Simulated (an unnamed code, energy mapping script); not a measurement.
# FeI2: J from the energies of magnetic orders

Aim: the exchange couplings of FeI2 from the energies of a few collinear orders, and the ordering temperature that they give.

Program: the unnamed code. Level of theory: PBE with U = 4.5 eV on Fe d, ortho-atomic projectors; plane waves, U on orthogonalised atomic orbitals unless named otherwise, collinear spin, no spin–orbit coupling. Results are calculated unless marked as measured.

The database entry behind the starting cell has ideal inner coordinates that were not refined, so it need not match the best structure at ambient conditions.

### 1. Starting point

Symmetry: P-3m1, No. 164, trigonal system. Conventional cell: a = 4.040 Å, b = 4.040 Å, c = 6.750 Å, α = 90.00°, β = 90.00°, γ = 120.00°. Nearest to Fe lie 6 I at 2.88 Å. I has 3 Fe at 2.88 Å nearest. Farther neighbours and most contacts between anions are not listed.

The U corrects the self-interaction that lets semilocal functionals spread d and f electrons too far. Its value here is typed, not computed.

### 2. Which atoms carry moments

One run in the crystal's own cell, under PBE with U = 4.27 eV on Fe d, ortho-atomic projectors, shows which elements keep a moment. Transition or f elements with 0.3 μB or more enter the spin model; moments induced on other atoms do not.

The input, input.yaml:

```yaml
crystal:
  lattice:
    - [4.04, 0.0, 0.0]
    - [-2.02, 3.498742631, 0.0]
    - [0.0, 0.0, 6.75]
  atoms:
    - { symbol: Fe, position: [0.0, 0.0, 0.0], spin: 4.0 }
    - { symbol: I, position: [0.333333333, 0.666666667, 0.25] }
    - { symbol: I, position: [0.666666667, 0.333333333, 0.75] }
magnetization:
  spin_polarized: true
kpoints:
  mp_grid: { grid: [7, 7, 4] }
hamiltonian:
  xc: pbe
  hubbard:
    sites: [{ species: Fe, l: d, u_eff: 4.27 }]
    projectors: ortho-atomic
scf:
  occupations: { method: fermi_dirac, width: 0.05 }
output:
  eigenvalues: true
```

The run is started by

```bash
> dft run input.yaml --threads 4 --pin off --max-ram 8192MiB --backend cpu --events-out ev --progress --plain --runs-dir out
```

Numbers of over 12 decimals in the logs are rounded to 6 here.

The log of the run:

```text
Engine: dft, aarch64-unknown-linux-gnu
Pseudopotentials: kind: paw
Pseudopotential: Fe, paw, valence charge 16, recommended cutoff 420 eV (normal), Fe.paw
Pseudopotential: I, paw, valence charge 17, recommended cutoff 420 eV (normal), I.paw
Functional definition: PBE
  parameter kappa = 0.804
  parameter beta = 0.066725
  exchange = pbe_x(kappa = kappa, mu = beta*pi^2/3)
  correlation = pbe_c(beta = beta)
Crystal: 3 atoms, lattice volume = 95.411 Å³
Basis set: ecut = 420 eV, 1883 PW (Γ)
Bands: 33, of which v1, the nominal top of the filled ones, is band 25 counted from 1 (24 counted from 0)
Symmetry: 12 space group operations
Space group: P-3m1 (ITA 164), of the structure as read, at distance tolerance 4.6e-5 Å
Magnetic group: BNS 164.85 (UNI 1315), of the structure as read, at distance tolerance 4.6e-5 Å
k-points: 28 of 196
Non-local potential: Fe, projectors of the file, l = 0: 3, l = 1: 2, l = 2: 3, l = 3: 1
Non-local potential: I, projectors of the file, l = 0: 2, l = 1: 2, l = 2: 2, l = 3: 2
PAW form: soft (Blöchl's): semilocal exchange-correlation on the pseudo side does not see the compensation charge
PAW one-centre angular grid: Fe, 590 points (default); XC on 64 Gauss nodes
PAW one-centre angular grid: I, 590 points (default); XC on 64 Gauss nodes
Initial density: superposition of atomic densities (chi_scale 0.1, normalization cell, long waves kept (reshape's long-wave potential 0.11 eV rms))
Starting moments: Σ|m| = 4 μB on 1 of 3 sites
Initial wavefunctions: pseudopotential atomic-orbital guess
Functional: x = pbe(κ = 0.804, μ = 0.219515), c = pbe(β = 0.066725)
SCF iter   1: F=—  HF=-19507.711135 eV  |F-HF|=—  |Δ(HF+E_count)|=         —  Δρ=2.34e-1 (↑3.26e-2 ↓2.34e-1)  dr2=9.07e1  dr2_m=1.04e1  M=0.933 μB ∫|m|=1.181 μB  β_m=0.30  ethr=3.10e-3  ⟨swp⟩=7.6  Hψ=8450  notcnv=0  defer=5
preconditioner: auto → Kerker (q_TF=auto, 2.450 Å⁻¹)  [metal: Δε(μ)=0.032 eV  Ē_g=10.095 eV  σ=0.050 eV  W_gap=0.16  n_scr=22 (ndim 8)  ℏωp=17.8 eV  f_vac=0.065  D(μ)=3.74/eV (n_scr^D=34)]
spin=Collinear: Kerker preconditioning applied to the charge; magnetization (m = ρ↑ − ρ↓) channel mixes plain (no charge-response kernel on spin).
SCF iter   2: F=—  HF=-19506.107364 eV  |F-HF|=—  |Δ(HF+E_count)|=    1.60e0  Δρ=8.35e-2 (↑4.54e-2 ↓8.35e-2)  dr2=9.09e0  dr2_m=6.16e-1  M=4.000 μB ∫|m|=4.032 μB  β_m=1.00  ethr=3.10e-3  ⟨swp⟩=4.1  Hψ=4978  notcnv=0  defer=81
SCF iter   3: F=—  HF=-19504.371436 eV  |F-HF|=—  |Δ(HF+E_count)|=    1.74e0  Δρ=3.19e-2 (↑2.54e-2 ↓3.19e-2)  dr2=2.07e0  dr2_m=1.19e-2  M=4.000 μB ∫|m|=4.049 μB  β_m=1.00  ethr=3.10e-3  ⟨swp⟩=3.1  Hψ=4272  notcnv=0  defer=79
[...]
SCF 3 converged in 6 iterations: F = -19505.547871 eV  dr2 = 3.08e-8
[...]
eigensolver tolerance schedule: the retry pair's looser diagonalisation over-reported the residual by 9874.85 of it (diagonalisation noise at an unbounded share of the residual, at the tolerance the schedule requests for it); recorded, not acted on — ethr = c·dr2/N_el stays at c = 1.0e-1
[...]
spin=Collinear: Resta preconditioning applied to the charge; magnetization (m = ρ↑ − ρ↓) channel mixes plain (no charge-response kernel on spin).
[...]
SCF 4 converged in 3 iterations: F = -19505.547871 eV  dr2 = 1.45e-9
Symmetry: 2 space group operations
k-points: 99 of 196
[...]
spin=Collinear: Resta preconditioning applied to the charge; magnetization (m = ρ↑ − ρ↓) channel mixes plain (no charge-response kernel on spin).
[...]
an SCF along what the orbitals of the run's state read of its open shells (or to have them read: on a GPU, or by another smearing), with 10 of the crystal's symmetry operations given up (99 k-points in place of 28), reached no lower state that the run goes on to. This is no proof of a minimum
SCF converged after 3 iterations
Stability not told: the lowest value that the SCF's own minimisation read on its close, 1.4e-1 (residual 1.3e-3), is positive but too near zero to vouch for directions that it does not look along: no lower mode is shown, and none is ruled out
Magnetization: 4.0000 μB (27.0000 up, 23.0000 down)
Absolute magnetization: 4.0093 μB (∫|ρ↑−ρ↓|, with the PAW one-centre terms)
Spin contamination: 0.0095 ħ² per cell (⟨S²⟩ above its minimum at these occupations)
Per-site moments (μB) at R_I (Å): [(3.651278, 1.187555), (0.081210, 1.187555), (0.081210, 1.187555)]
Free energy (F): -19505.547871 eV
Harris-Foulkes:  -19505.547871 eV  (|F-HF|=2.50e-9)
Internal energy: -19505.547871 eV  (E = F + TS)
E sigma→0 (E₀):  -19505.547871 eV
Fermi energy:    7.852672 eV
--- Per-component energies (eV) ---
  E_band       = -1133.690966
  E_kinetic    = 715.592595
  E_local      = -7335.839276  (includes V_loc(G=0)·N_el)
  E_nonlocal   = 50.114145
  E_hartree    = 3495.820811
  E_xc         = -369.137306
  E_vxc        = -402.391989  (∫ρ·V_xc dr)
  E_hubbard    = 0.703599  (on-site DFT+U / exact-exchange correction)
  E_vhub       = -12.131665  (the Hubbard potential's part of the band-sum identity)
  E_paw        = -11004.801352  (= ΣΔE_a)
  E_vpaw       = -1140.676349  (= ΣTr[D̂ρ^β])
  E_aug_tail   = 0.000851  (compensation charges beyond the density's cutoff)
  E_ewald      = -5058.001937
  E_smearing   = -0.000000  (= −TS)
  E_closure    = -0.000000  (closes the sum)
  Σ components = -19505.547871   (vs F -19505.547871, Δ=0.00e0)
--- Band table (eV; the first three rows and the last of 120) ---
  k-point 0 ↑: bands = [... 21 lower, 2.8634, 6.5209, 6.5747, 6.6167, 6.8336, 6.8823, 10.1851, 11.4626, ... 4 higher]
  k-point 1 ↑: bands = [... 21 lower, 3.1975, 5.7407, 6.4896, 6.5266, 6.9304, 6.9802, 10.8467, 11.5329, ... 4 higher]
  k-point 2 ↑: bands = [... 21 lower, 3.8399, 4.7613, 6.4318, 6.4680, 7.0002, 7.0515, 11.4693, 11.5629, ... 4 higher]
  k-point 59 ↓: bands = [... 21 lower, 5.6424, 5.6522, 8.9050, 9.1980, 9.5582, 10.4562, 11.0621, 12.1602, ... 4 higher]
Occupation matrices written to <dir>
```

Wall time 1.9 min (4 threads of Arm Neoverse V2, shared host); peak memory 1.6 GiB; 7.2 min of CPU time.

In the SCF lines HF is the Harris–Foulkes energy and dr2 the Hartree energy of the density residual, in eV; the loop may stop once dr2 is under the threshold and the program's other checks hold. Hψ counts applications of the Hamiltonian.

Spin moment in the sphere by atom:

| atom | spin moment in the sphere (μB) |
| --- | --- |
| Fe1 | 3.65 |
| I2 | 0.08 |
| I3 | 0.08 |

The run ends ferromagnetic; Fe carries the moments.

### 3. Seed run in the crystal's own cell

A corrected shell can settle in several orbital fillings. One parallel run, with an occupation width a fifth wider than the orders use, therefore is to supply the occupation matrices. All orders start from them.

input.yaml, the sections that differ from step 2:

```yaml
kpoints:
  mp_grid: { grid: [6, 6, 3] }
hamiltonian:
  xc: pbe
  hubbard:
    sites: [{ species: Fe, l: d, u_eff: 4.5 }]
    projectors: ortho-atomic
scf:
  occupations: { method: fermi_dirac, width: 0.06 }
# crystal, magnetization, output: as in step 2
```

The log of the run:

```text
[...]
Crystal: 3 atoms, lattice volume = 95.411 Å³
Basis set: ecut = 420 eV, 1883 PW (Γ)
Bands: 33, of which v1, the nominal top of the filled ones, is band 25 counted from 1 (24 counted from 0)
Symmetry: 12 space group operations
[...]
k-points: 17 of 108
[...]
Starting moments: Σ|m| = 4 μB on 1 of 3 sites
[...]
SCF iter   1: F=—  HF=-19507.416041 eV  |F-HF|=—  |Δ(HF+E_count)|=         —  Δρ=2.28e-1 (↑3.16e-2 ↓2.28e-1)  dr2=8.67e1  dr2_m=9.79e0  M=1.121 μB ∫|m|=1.256 μB  β_m=0.30  ethr=3.10e-3  ⟨swp⟩=7.8  Hψ=5185  notcnv=0  defer=2
[...]
SCF iter   4: F=—  HF=-19504.159947 eV  |F-HF|=—  |Δ(HF+E_count)|=   8.47e-2  Δρ=1.53e-2 (↑8.47e-3 ↓1.53e-2)  dr2=6.37e-1  dr2_m=3.18e-2  M=3.998 μB ∫|m|=4.014 μB  β_m=0.30  ethr=3.10e-3  ⟨swp⟩=3.1  Hψ=2543  notcnv=0  defer=45
[...]
spin-set hold released at iteration 4 (site moments contracting): the magnetisation degrees of freedom join the quasi-Newton model from the next iteration; the mixer history was flushed
SCF iter   5: F=—  HF=-19504.265296 eV  |F-HF|=—  |Δ(HF+E_count)|=   1.05e-1  Δρ=1.09e-2 (↑3.56e-3 ↓1.09e-2)  dr2=1.92e-1  dr2_m=2.32e-2  M=4.000 μB ∫|m|=4.022 μB  β_m=0.50  ethr=1.27e-3  ⟨swp⟩=2.1  Hψ=1794  notcnv=0  defer=55
[...]
SCF iter  19: F=-19504.735361 eV  HF=-19504.735361 eV  |F-HF|=1.37e-8  |Δ(HF+E_count)|=   1.17e-7  Δρ=1.89e-6 (↑1.89e-6 ↓1.33e-6)  dr2=1.29e-8  dr2_m=4.02e-10  M=3.997 μB ∫|m|=4.011 μB  ethr=1.17e-10  ⟨swp⟩=1.0  Hψ=3166  notcnv=0
SCF 1 converged in 19 iterations: F = -19504.735361 eV  dr2 = 1.29e-8
[...]
Symmetry: 4 space group operations
k-points: 34 of 108
[...]
SCF 2 converged in 9 iterations: F = -19505.507230 eV  dr2 = 1.45e-8
[...]
SCF 3 converged in 7 iterations: F = -19505.508497 eV  dr2 = 6.97e-9
[...]
SCF 4 converged in 3 iterations: F = -19505.508497 eV  dr2 = 8.41e-10
Symmetry: 2 space group operations
k-points: 56 of 108
[...]
SCF converged after 3 iterations
[...]
Magnetization: 4.0000 μB (27.0000 up, 23.0000 down)
Absolute magnetization: 4.0092 μB (∫|ρ↑−ρ↓|, with the PAW one-centre terms)
[...]
Per-site moments (μB) at R_I (Å): [(3.660988, 1.187555), (0.077772, 1.187555), (0.077772, 1.187555)]
Free energy (F): -19505.508497 eV
[...]
Internal energy: -19505.508497 eV  (E = F + TS)
E sigma→0 (E₀):  -19505.508497 eV
Entropy (-TS):   -0.000000 eV (-0.000 meV/atom)
Fermi energy:    7.884338 eV
[...]
--- Band table (eV; the first three rows and the last of 68) ---
  k-point 0 ↑: bands = [... 21 lower, 2.8436, 6.5268, 6.5802, 6.6221, 6.8293, 6.8776, 10.1817, 11.4605, ... 4 higher]
  k-point 1 ↑: bands = [... 21 lower, 3.4276, 5.3257, 6.4644, 6.5007, 6.9630, 7.0130, 11.1419, 11.5620, ... 4 higher]
  k-point 2 ↑: bands = [... 21 lower, 2.9853, 5.2892, 5.8778, 6.1177, 6.6552, 6.9382, 11.0935, 12.2362, ... 4 higher]
  k-point 33 ↓: bands = [... 21 lower, 5.6073, 5.7511, 8.7738, 9.3209, 9.5986, 10.3357, 10.7080, 12.1021, ... 4 higher]
Occupation matrices written to <dir>
```

Elapsed: 60 s, on 4 threads; peak memory 1.1 GiB.

Numbers from this step:

```yaml
final_state: ferromagnetic
electrons_in_the_corrected_shells: 6.332 e
largest_moment: 3.661 μB
```

### 4. Parallel start in cell A (6 atoms)

The parallel order is the zero of energy for this cell and mesh.

The input, input.yaml:

```yaml
crystal:
  lattice:
    - [-4.04, 0.0, 0.0]
    - [0.0, 6.997485262, 0.0]
    - [2.02, -3.498742631, -6.75]
  atoms:
    - { symbol: Fe, position: [0.0, 0.0, 0.0], spin: 4.0 }
    - { symbol: Fe, position: [0.5, 0.5, 0.0], spin: 4.0 }
    - { symbol: I, position: [0.875, 0.208333334, 0.75] }
    - { symbol: I, position: [0.375, 0.708333333, 0.75] }
    - { symbol: I, position: [0.125, 0.791666666, 0.25] }
    - { symbol: I, position: [0.625, 0.291666667, 0.25] }
magnetization:
  spin_polarized: true
kpoints:
  mp_grid: { grid: [5, 3, 5] }
hamiltonian:
  xc: pbe
  hubbard:
    sites:
      - { species: Fe, l: d, u_eff: 4.5 }
      - { site: 0, l: d, u_eff: 4.5, starting_ns: [{ spin: up, occupation_matrix: fe1_major }, { spin: down, occupation_matrix: fe1_minor }] }
      - { site: 1, l: d, u_eff: 4.5, starting_ns: [{ spin: up, occupation_matrix: fe1_major }, { spin: down, occupation_matrix: fe1_minor }] }
    projectors: ortho-atomic
    occupation_matrices:
      fe1_major:
        matrix:
          - [0.999, 0.0, 0.0, 0.0, 0.0]
          - [0.0, 0.998, 0.0, 0.0, 0.0]
          - [0.0, 0.0, 0.998, 0.0, 0.0]
          - [0.0, 0.0, 0.0, 0.998, 0.0]
          - [0.0, 0.0, 0.0, 0.0, 0.998]
      fe1_minor:
        matrix:
          - [0.023, -0.007, -0.004, -0.002, -0.004]
          - [-0.007, 0.188, -0.132, 0.182, -0.06]
          - [-0.004, -0.132, 0.341, -0.269, 0.182]
          - [-0.002, 0.182, -0.269, 0.569, -0.303]
          - [-0.004, -0.06, 0.182, -0.303, 0.219]
scf:
  occupations: { method: fermi_dirac, width: 0.05 }
output:
  eigenvalues: true
  write_density: true
  write_potential: true
  elf: true
  volumetric_format: npy
```

The log of the run:

```text
Warning: crystal.symmetry: narrowed to the stabiliser of the occupation matrices — unitary ops 8 → 4; lowered by the specified shells (site 0, l: d), (site 1, l: d); largest admitted image defect 4.4e-16, smallest excluded 6.1e-1 — at a splitting's scale: the group the occupation matrices' own texture admits
[...]
Crystal: 6 atoms, lattice volume = 190.821 Å³
Basis set: ecut = 420 eV, 3759 PW (Γ)
Bands: 65, of which v1, the nominal top of the filled ones, is band 50 counted from 1 (49 counted from 0)
Symmetry: 4 space group operations
k-points: 38 of 75
[...]
Starting moments: Σ|m| = 8 μB on 2 of 6 sites
[...]
SCF iter   1: F=—  HF=-39015.083453 eV  |F-HF|=—  |Δ(HF+E_count)|=         —  Δρ=1.67e-1 (↑2.65e-2 ↓1.67e-1)  dr2=1.01e2  dr2_m=9.72e0  M=4.456 μB ∫|m|=4.467 μB  β_m=0.30  ethr=3.10e-3  ⟨swp⟩=7.5  Hψ=20245  notcnv=0  defer=20
[...]
SCF iter  12: F=-39011.017172 eV  HF=-39011.017172 eV  |F-HF|=2.98e-8  |Δ(HF+E_count)|=   2.52e-7  Δρ=4.82e-6 (↑2.79e-6 ↓4.82e-6)  dr2=4.56e-8  dr2_m=8.50e-9  M=8.000 μB ∫|m|=8.018 μB  ethr=1.00e-10  ⟨swp⟩=12.9  Hψ=21750  notcnv=0
SCF 1 converged in 12 iterations: F = -39011.017172 eV  dr2 = 4.56e-8
[...]
SCF converged after 12 iterations
Magnetization: 8.0000 μB (54.0000 up, 46.0000 down)
Absolute magnetization: 8.0183 μB (∫|ρ↑−ρ↓|, with the PAW one-centre terms)
[...]
Per-site moments (μB) at R_I (Å): [(3.660860, 1.187555), (3.660860, 1.187555), (0.077790, 1.187555), (0.077790, 1.187555), (0.077790, 1.187555), (0.077790, 1.187555)]
Free energy (F): -39011.017172 eV
[...]
Internal energy: -39011.017172 eV  (E = F + TS)
E sigma→0 (E₀):  -39011.017172 eV
Fermi energy:    7.894766 eV
[...]
--- Specified on-site occupations, and those of the state reported ---
  electrons in the specified blocks: 12.6620 specified, 12.6639 found
  site 0 (l=d) ↓: largest change of an orbital's occupation 0.0015; electrons 1.3400 specified, 1.3404 found; spectral distance 0.0008
[...]
site 1 (l=d) ↑: largest change of an orbital's occupation 0.0011; electrons 4.9910 specified, 4.9915 found; spectral distance 0.0014
[...]
--- Band table (eV; the first three rows and the last of 76) ---
  k-point 0 ↑: bands = [... 46 lower, 5.4177, 6.2671, 6.4022, 6.5267, 6.5799, 6.6218, 6.8290, 6.8774, ... 11 higher]
  k-point 1 ↑: bands = [... 46 lower, 5.3135, 5.9868, 6.2762, 6.5165, 6.5417, 6.5536, 6.9006, 6.9496, ... 11 higher]
  k-point 2 ↑: bands = [... 46 lower, 5.0156, 5.1904, 6.0792, 6.4472, 6.4834, 6.7372, 6.9833, 7.0339, ... 11 higher]
  k-point 37 ↓: bands = [... 46 lower, 8.8008, 9.2387, 9.3546, 9.3805, 9.6082, 9.6388, 10.1314, 10.2426, ... 11 higher]
Occupation matrices written to <dir>
```

Run time: 18 s. Hardware: 4 threads; peak memory 1.1 GiB.

Spin moment in the sphere by atom:

```csv
atom,spin moment in the sphere (μB)
Fe1,3.66
Fe2,3.66
I3,0.08
I4,0.08
I5,0.08
I6,0.08
```

The run ends ferromagnetic.

Spin density in the ab plane at fractional z = 0.000, with atoms of Fe within 0.2 Å of it.

Ten even steps from '_' (0.0 e/Å³) to '@' (7.7 e/Å³), each cell a mean:
```
**--..__________________..==
....______________________..
____________________________
____________________________
____________________________
____________________________
____________________________
____________________________
____________________________
______________..____________
__________..--==::__________
__________..##@@==..________
__________..++**--..________
____________....____________
____________________________
____________________________
____________________________
____________________________
____________________________
____________________________
____________________________
..__________________________
==::____________________..--
@@==____________________::**
```
Columns run along a (4.0 Å), rows up along b (7.0 Å). Atoms in or near the plane, at fractional coordinates: Fe at (0.00, 0.00), Fe at (0.50, 0.50).

ELF in the ab plane at fractional z = 0.000, with atoms of Fe within 0.2 Å of it. It is the smooth field of the valence electrons, not physical close to the nuclei.

Values, 24 rows by 14 columns, each cell a mean:
```
0.77 0.64 0.33 0.15 0.11 0.13 0.12 0.12 0.13 0.15 0.16 0.27 0.51 0.68
0.56 0.47 0.20 0.09 0.12 0.16 0.18 0.18 0.18 0.16 0.14 0.16 0.28 0.42
0.28 0.25 0.13 0.10 0.15 0.21 0.26 0.27 0.24 0.19 0.13 0.09 0.10 0.17
0.14 0.15 0.13 0.12 0.16 0.22 0.29 0.31 0.27 0.20 0.13 0.10 0.08 0.10
0.16 0.16 0.13 0.11 0.14 0.19 0.26 0.29 0.24 0.18 0.12 0.10 0.11 0.13
0.21 0.18 0.13 0.10 0.11 0.15 0.21 0.23 0.19 0.14 0.10 0.10 0.15 0.19
0.27 0.23 0.16 0.12 0.11 0.14 0.17 0.17 0.14 0.11 0.10 0.12 0.19 0.25
0.30 0.27 0.19 0.14 0.13 0.14 0.15 0.13 0.10 0.09 0.11 0.15 0.22 0.28
0.28 0.26 0.19 0.14 0.11 0.15 0.22 0.19 0.10 0.08 0.10 0.15 0.22 0.27
0.20 0.20 0.16 0.11 0.10 0.24 0.46 0.45 0.28 0.17 0.12 0.15 0.18 0.20
0.14 0.14 0.13 0.10 0.16 0.37 0.66 0.70 0.54 0.38 0.19 0.15 0.15 0.14
0.10 0.11 0.13 0.13 0.29 0.53 0.80 0.87 0.71 0.49 0.22 0.14 0.13 0.11
0.12 0.13 0.14 0.15 0.30 0.50 0.72 0.80 0.63 0.37 0.14 0.11 0.13 0.12
0.18 0.18 0.16 0.14 0.16 0.25 0.41 0.53 0.43 0.22 0.09 0.11 0.16 0.18
0.26 0.24 0.19 0.14 0.09 0.10 0.19 0.29 0.25 0.14 0.10 0.14 0.21 0.25
0.30 0.27 0.20 0.14 0.09 0.08 0.10 0.14 0.15 0.13 0.13 0.15 0.23 0.29
0.29 0.25 0.17 0.12 0.10 0.11 0.14 0.15 0.15 0.13 0.11 0.13 0.20 0.26
0.23 0.20 0.13 0.10 0.11 0.14 0.19 0.21 0.18 0.14 0.10 0.11 0.16 0.21
0.16 0.14 0.11 0.10 0.13 0.18 0.25 0.27 0.23 0.16 0.11 0.11 0.14 0.17
0.13 0.10 0.09 0.10 0.15 0.22 0.29 0.30 0.26 0.20 0.13 0.12 0.14 0.15
0.19 0.11 0.08 0.10 0.16 0.21 0.27 0.28 0.26 0.20 0.13 0.11 0.16 0.23
0.42 0.28 0.15 0.12 0.15 0.18 0.21 0.21 0.20 0.17 0.11 0.10 0.25 0.43
0.72 0.58 0.38 0.21 0.15 0.15 0.14 0.13 0.13 0.13 0.10 0.16 0.42 0.65
0.86 0.73 0.46 0.24 0.14 0.13 0.11 0.10 0.11 0.13 0.14 0.26 0.56 0.78
```
Columns run along a (4.0 Å), rows up along b (7.0 Å). Atoms in or near the plane, at fractional coordinates: Fe at (0.00, 0.00), Fe at (0.50, 0.50).

(Part 1 of 2 ends here.)

[Logs and program files are shortened in this print: banners, set-up blocks, solver, clock and traceback lines can be left out without a mark of their own.]

[Logs are printed without paths, hosts, clocks, repeated set-up lines and the standing remarks that a program may print on its own settings, such as how far it seeks lower states.]

[Hosts, paths, dates, database ids (printed as entryN), source tags and the programs' standing remarks are cut or masked in the printed files.]

[Where a cell is said to come from a database of computed structures, the database is the Materials Project.]
